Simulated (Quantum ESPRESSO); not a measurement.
Records of electronic-structure calculations.

**ZrO2 (P4_2/nmc): Raman and infrared activity**

The structure is tetragonal, space group P4_2/nmc (No. 137). The conventional cell has a = 3.556 Å, b = 3.556 Å, c = 5.108 Å, α = 90.00°, β = 90.00°, γ = 90.00°. Zr has 8 O at 2.07 to 2.32 Å nearest. O has 4 Zr at 2.07 to 2.32 Å nearest. Farther neighbours and most contacts between anions are not listed.

```xyz
6
Lattice="3.5560 0.0000 0.0000 0.0000 3.5560 0.0000 0.0000 0.0000 5.1078" Properties=species:S:1:pos:R:3 pbc="T T T"
Zr    0.0000    0.0000    0.0000
Zr    1.7780    1.7780    2.5539
O     0.0000    1.7780    1.0589
O     0.0000    1.7780    3.6128
O     1.7780    0.0000    1.4950
O     1.7780    0.0000    4.0489
```

| Property | Result |
| --- | --- |
| method | DFT LDA, scalar-relativistic, plane waves, PseudoDojo norm-conserving pseudopotentials |
| program | Quantum ESPRESSO 8.0 development, patched |
| settings of one run | cutoff 84 Ry, 8×8×4 k-mesh, fixed occupations, response threshold 1.00e-18, field response on, Raman on, q point (0, 0, 0) |
| notes | These are harmonic frequencies at zero temperature: anharmonic shifts and linewidths and thermal expansion are left out. |
| space group after relaxation | P4_2/nmc |
| volume per atom | 10.8 Å³ |
| gap on the k-mesh | 3.98 eV |
| highest optical zone-centre mode (no LO-TO term) | 663.4 cm⁻¹ |
| lowest optical zone-centre mode | 143.7 cm⁻¹ |
| highest mode moved by the LO-TO term | 730.4 cm⁻¹ |
| mean high-frequency dielectric constant | 5.57 |
| largest Born charge in size (third of the trace) | 5.53 e |
| mean static dielectric constant | 40.1 |
| imaginary optical modes at the zone centre (no q mesh in this session) | none |

The largest Raman activity of ZrO2 (P4_2/nmc) lies at 649 cm⁻¹ and the strongest infrared line at 442 cm⁻¹ (transverse modes). At the LDA level the optical modes of ZrO2 (P4_2/nmc) at the zone centre (no LO-TO term) run from 144 to 663 cm⁻¹.

Measured cost of this study's runs, whether or not they are used above (LDA, ZrO2, 6 atoms), on shared hosts:

| program | run | k-mesh | cutoff | hardware | runs | wall time |
| --- | --- | --- | --- | --- | --- | --- |
| Quantum ESPRESSO's pw.x | SCF | 6×6×4 | 84 Ry | 8 MPI ranks of Arm Neoverse V2 | 1 | 13 s |
| Quantum ESPRESSO's pw.x | cell relaxation | 6×6×4 | 101 Ry | 8 MPI ranks of Arm Neoverse V2 | 1 | 2.4 min |
| Quantum ESPRESSO's pw.x | SCF | 8×8×4 | 84 Ry | 8 MPI ranks of Arm Neoverse V2 | 1 | 26 s |
| Quantum ESPRESSO's ph.x | phonons by linear response | 8×8×4 | 84 Ry | 8 MPI ranks of Arm Neoverse V2 | 1 | 29 min |
| Quantum ESPRESSO's dynmat.x | zone-centre modes, IR and Raman | 8×8×4 | 84 Ry | 1 thread of Arm Neoverse V2 | 6 | 0.44 to 0.46 s each |

Each time is that of one step. Some steps read the files of earlier runs, which need not all be listed here.

[Host names and launcher messages were left out of these logs when they were recorded.]

[Logs are printed without paths, hosts, clocks, repeated set-up lines and the standing remarks that a program may print on its own settings, such as how far it seeks lower states.]

[Hosts, paths, dates, database ids (printed as entryN), source tags and the programs' standing remarks are cut or masked in the printed files.]
